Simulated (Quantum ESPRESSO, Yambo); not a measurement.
Two runs on BeTe (F-43m).

It takes space group F-43m (No. 216, cubic). Conventional cell: a = 5.663 Å, b = 5.663 Å, c = 5.663 Å, α = 90.00°, β = 90.00°, γ = 90.00°. Nearest to Be lie 4 Te at 2.45 Å. Nearest to Te lie 4 Be at 2.45 Å. Farther neighbours and most contacts between anions are not listed.

```
Be Te
1.0
     0.00000    2.83146    2.83146
     2.83146    0.00000    2.83146
     2.83146    2.83146    0.00000
Be Te
1 1
Direct
  0.00000 0.00000 0.00000
  0.75000 0.75000 0.75000
```

The cell and positions are those that the Materials Project relaxed with its own functionals (PBE, PBE+U or r2SCAN), kept fixed. Spin-orbit coupling is left out unless a run names it.

The first (Yambo, G0W0 on PBE, norm-conserving files, 4×4×4 mesh, 117 bands, screening to 197.3 eV, Godby-Needs plasmon pole) moved the gap on the mesh from 2.03 eV to 2.81 eV.

What gap does the second give (Yambo, evGW on PBE, norm-conserving files, 4×4×4 mesh, 117 bands, screening to 197.3 eV, Godby-Needs plasmon pole, carried to self-consistency)?

3.10 eV, that is +0.29 eV from the first. Updating W too weakens the screening and widens the gap further.

The 4×4×4 mesh is coarse for this cell, which bears on the long-range parts of exchange and screening.

The many-body steps are scalar-relativistic: spin-orbit coupling is not in them.

Wall times in the study that this comes from, which may hold more runs than are used here (PBE, BeTe, 2 atoms, cutoff 88 Ry), all on 4 MPI ranks of Arm Neoverse V2, shared host:

| program | run | k-mesh | bands | runs | wall time |
| --- | --- | --- | --- | --- | --- |
| Quantum ESPRESSO's pw.x | SCF | 6×6×6 | – | 1 | 5.6 s |
| Quantum ESPRESSO's pw.x | states at fixed density | 4×4×4 | 117 | 1 | 8.1 s |

Each time is that of one step. Some steps read the files of earlier runs, which need not all be listed here.

[Paths, hosts, dates, memory and timing lines, banners, echoed tables and standing remarks are left out of the program output.]

[Logs are printed without paths, hosts, clocks, repeated set-up lines and the standing remarks that a program may print on its own settings, such as how far it seeks lower states.]

[Runs of the session that timed out or met a known fault of the program may be left out.]

[Hosts, paths, dates, database ids (printed as entryN), source tags and the programs' standing remarks are cut or masked in the printed files.]

[This study's Quantum ESPRESSO runs used version 7.5.]
